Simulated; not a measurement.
# From PBE to G0W0: NbS2Cl2 (layers cut from the bulk crystal), part 2 of 2

How far does one-shot GW move the PBE gap of NbS2Cl2 (layers cut from the bulk crystal)?

PBE, then G0W0 on it, plane waves, PAW. Known limits of the many-body steps: not at the basis limit; coarse mesh for a sheet; no spin-orbit coupling.

So far. Step 2 (Bands along the symmetry lines): The gap is indirect, with the least direct gap 0.002 eV higher. Step 3 (The quasiparticle correction): The gap on the mesh goes from 1.70 eV to 3.33 eV, a correction of +1.63 eV. Between the two edge states, bare exchange in place of the xc potential would open the gap by 6.53 eV, and correlation takes back 4.90 eV. The start differs from the 1.64 eV found before because this mesh misses an edge.

## 4. Spin-orbit coupling

Spin-orbit coupling can split or shift the edges; a non-collinear run measures by how much.

This step: DFT, PBE with spin-orbit coupling, plane waves, PAW; PAW set soft_1.

The input, input.yaml:

```yaml
crystal:
  lattice:
    - [6.3563652822, 0.0184307147, 0.0]
    - [-3.0768572646, 5.4266171689, 0.0]
    - [0.0, 0.0, 31.3]
  atoms:
    - { symbol: S, position: [1.0, 0.1511311842, 0.4349992932] }
    - { symbol: Cl, position: [0.4135834069, 0.0202418744, 0.453724526] }
    - { symbol: Cl, position: [0.5864165931, 0.6066584675, 0.453724526] }
    - { symbol: S, position: [1.0, 0.4166964946, 0.4720881732] }
    - { symbol: Nb, position: [0.7406669495, 0.9941661357, 0.5] }
    - { symbol: Nb, position: [0.2593330505, 0.2534991863, 0.5] }
    - { symbol: S, position: [1.0, 0.8309688274, 0.5279118268] }
    - { symbol: Cl, position: [0.4135834069, 0.6410068545, 0.546275474] }
    - { symbol: Cl, position: [0.5864165931, 0.2274234476, 0.546275474] }
    - { symbol: S, position: [1.0, 0.0965341378, 0.5650007068] }
  periodic: [true, true, false]
kpoints:
  mp_grid: { grid: [3, 3, 1] }
  band_path:
    path:
      - [0.0, 0.0, 0.0]
      - [0.5, 0.0, 0.0]
      - [0.3333333333, 0.3333333333, 0.0]
      - [0.4, 0.0, 0.0]
    npoints: 1
hamiltonian:
  xc: pbe
  pseudopotentials: { kind: paw_fr, paw: { folder: soft_1 } }
scf:
  occupations: { method: fixed }
  n_extra_bands: 14
magnetization:
  noncollinear: true
  spin_orbit: true
output:
  eigenvalues: true
  write_density: true
  write_potential: true
  elf: true
  volumetric_format: npy
```

Started as:

```console
$ dft run input.yaml --threads 4 --pin off --max-ram 17510MiB --backend cpu --events-out ev --progress --plain --runs-dir out
```

Numbers of over 12 decimals in the logs are rounded to 6 here.

The program printed:

```text
[...]
non-collinear run that drives no moment, with spin-orbit: no starting moment large enough to seed its density (crystal.atoms[].spin), no starting occupations that ask for one, no magnetisation constraint and no magnetic field, so the semilocal B_xc is pinned to zero
Crystal: 10 atoms, lattice volume = 1081.423 Å³
Basis set: ecut = 420 eV, 21253 PW (Γ)
Bands: 92, of which v1, the nominal top of the filled ones, is band 78 counted from 1 (77 counted from 0)
Symmetry: 4 space group operations + 4 with time reversal
[...]
k-points: 4 of 9
Projection manifold: j_resolved (fully-relativistic pseudo-atomic orbitals)
[...]
SCF iter   1: F=—  HF=-17046.873241 eV  |F-HF|=—  |Δ(HF+E_count)|=         —  Δρ=2.78e-2  dr2=1.31e1  dr2_m=0.00e0 (ungated)  ethr=3.10e-3  |M|=0.00e0 ∫|m|=0.00e0 μB  |m|>n=0.0e0 m-floor=0.0e0 τ_xc=0.0e0  β_m=0.30  ⟨swp⟩=7.5  Hψ=1155  notcnv=0  defer=30
[...]
spin=Noncollinear: Resta preconditioning applied to the charge; magnetization (m_x, m_y, m_z) channels mix plain (no charge-response kernel on spin).
SCF iter   2: F=—  HF=-17043.866564 eV  |F-HF|=—  |Δ(HF+E_count)|=    3.01e0  Δρ=1.24e-2  dr2=1.88e0  dr2_m=0.00e0 (ungated)  ethr=3.10e-3  |M|=0.00e0 ∫|m|=0.00e0 μB  |m|>n=0.0e0 m-floor=0.0e0 τ_xc=0.0e0  β_m=0.34  ⟨swp⟩=4.2  Hψ=400  notcnv=0  defer=34
[...]
SCF iter  10: F=-17043.349254 eV  HF=-17043.349254 eV  |F-HF|=1.17e-8  |Δ(HF+E_count)|=   1.71e-8  Δρ=1.76e-6  dr2=2.94e-8  dr2_m=0.00e0 (ungated)  ethr=1.28e-10  |M|=0.00e0 ∫|m|=0.00e0 μB  |m|>n=0.0e0 m-floor=0.0e0 τ_xc=0.0e0  ⟨swp⟩=18.0  Hψ=1425  notcnv=0
SCF 1 converged in 10 iterations: F = -17043.349254 eV  dr2 = 2.94e-8
[...]
SCF converged after 10 iterations
Magnetization: |M| = 0.0000 μB,  M = (+0.0000, +0.0000, +0.0000) μB
Absolute magnetization: 0.0000 μB (∫|m|)
  site 0: m = (+0.0000, +0.0000, +0.0000) μB, |m| = 0.0000 μB  (R = 0.83 Å)
  site 1: m = (+0.0000, +0.0000, +0.0000) μB, |m| = 0.0000 μB  (R = 1.06 Å)
  site 2: m = (+0.0000, +0.0000, +0.0000) μB, |m| = 0.0000 μB  (R = 1.06 Å)
  site 3: m = (+0.0000, +0.0000, +0.0000) μB, |m| = 0.0000 μB  (R = 0.83 Å)
  site 4: m = (+0.0000, +0.0000, +0.0000) μB, |m| = 0.0000 μB  (R = 1.02 Å)
  site 5: m = (+0.0000, +0.0000, +0.0000) μB, |m| = 0.0000 μB  (R = 1.02 Å)
  site 6: m = (+0.0000, +0.0000, +0.0000) μB, |m| = 0.0000 μB  (R = 0.83 Å)
  site 7: m = (+0.0000, +0.0000, +0.0000) μB, |m| = 0.0000 μB  (R = 1.06 Å)
  site 8: m = (+0.0000, +0.0000, +0.0000) μB, |m| = 0.0000 μB  (R = 1.06 Å)
  site 9: m = (+0.0000, +0.0000, +0.0000) μB, |m| = 0.0000 μB  (R = 0.83 Å)
Free energy (F): -17043.349254 eV
[...]
Internal energy: -17043.349254 eV  (E = F + TS)
E sigma→0 (E₀):  -17043.349254 eV
Fermi energy:    -5.641221 eV
[...]
--- Band table (eV) ---
  k-point 0: bands = [... 74 lower, -6.6392, -6.6392, -5.7705, -5.7705, -3.8135, -3.8135, -3.2965, -3.2965, ... 10 higher]
  k-point 1: bands = [... 74 lower, -6.5260, -6.5260, -5.6860, -5.6860, -3.6783, -3.6783, -3.3783, -3.3783, ... 10 higher]
  k-point 2: bands = [... 74 lower, -6.6619, -6.6619, -5.6412, -5.6412, -3.9407, -3.9407, -3.3262, -3.3262, ... 10 higher]
  k-point 3: bands = [... 74 lower, -6.4911, -6.4911, -5.6554, -5.6554, -3.5482, -3.5482, -3.4797, -3.4797, ... 10 higher]
```

Run time: 83 s. Hardware: 4 threads of Arm Neoverse V1, shared host; peak memory 4.5 GiB; 5.4 min of CPU time.

This step gave:

| Quantity | Value |
| --- | --- |
| gap | 1.635 eV |
| valence top at | k = (0.400, 0.000, 0.000) |
| conduction bottom at | M |
| least direct gap | 1.637 eV |
| cell height | 31.30 Å |
| thickness between outer atoms | 4.069 Å |
| ionisation potential (top face) | 5.639 eV |
| electron affinity (top face) | 4.004 eV |

The gap is that of PBE.

With spin-orbit coupling the PBE gap goes from 1.638 eV to 1.635 eV, a change of −0.002 eV, read at the same corners and edge points and on the mesh. Added to the G0W0 gap, 3.269 eV (3.334 eV on the mesh, less 0.065 eV for edges off it), it gives 3.267 eV.

## 5. Summary of results

* PBE gap: 1.64 eV, indirect (only 2 meV under the direct gap)
* G0W0 gap on the mesh: 3.33 eV, from k = (0.333, 0.000, 0.000) to k = (0.333, 0.000, 0.000)
* G0W0 gap over the zone (rigid shift): 3.27 eV
* with the spin-orbit change: 3.27 eV
* GW settings: 3×3×1 mesh, 868 empty bands, screening to 50 eV, PAW set soft_1 files
* known limits: not at the basis limit; coarse mesh for a sheet

The correction moves the gap on the mesh from 1.70 eV to 3.33 eV (+1.63 eV): the valence edge shifts by −0.33 eV and the conduction edge by +1.30 eV on the run's own scale; in a sheet such absolute shifts are far from their band limit. Z is 0.76 and 0.76 at the edges, as usual for well-defined quasiparticles. The GW step took 9.1 min, about 30 times the 18 s of the PBE step. The run is at finite bands, cutoff and mesh; with a second rung (402 bands and 28 eV gave 3.28 eV, 907 bands and 50 eV 3.33 eV), a line in one over the bands estimates the limit at 3.38 eV on this mesh. The mesh in the plane is coarse for a sheet; gap and any exciton binding can still move on denser ones.

[Paths, hosts, dates, memory and timing lines, banners, echoed tables and standing remarks are left out of the program output.]

[Logs are printed without paths, hosts, clocks, repeated set-up lines and the standing remarks that a program may print on its own settings, such as how far it seeks lower states.]

[Runs of the session that timed out or met a known fault of the program may be left out.]

[Cells called generated may have been cut or substituted from an entry of the Crystallography Open Database or the Materials Project.]

[Hosts, paths, dates, database ids (printed as entryN), source tags and the programs' standing remarks are cut or masked in the printed files.]
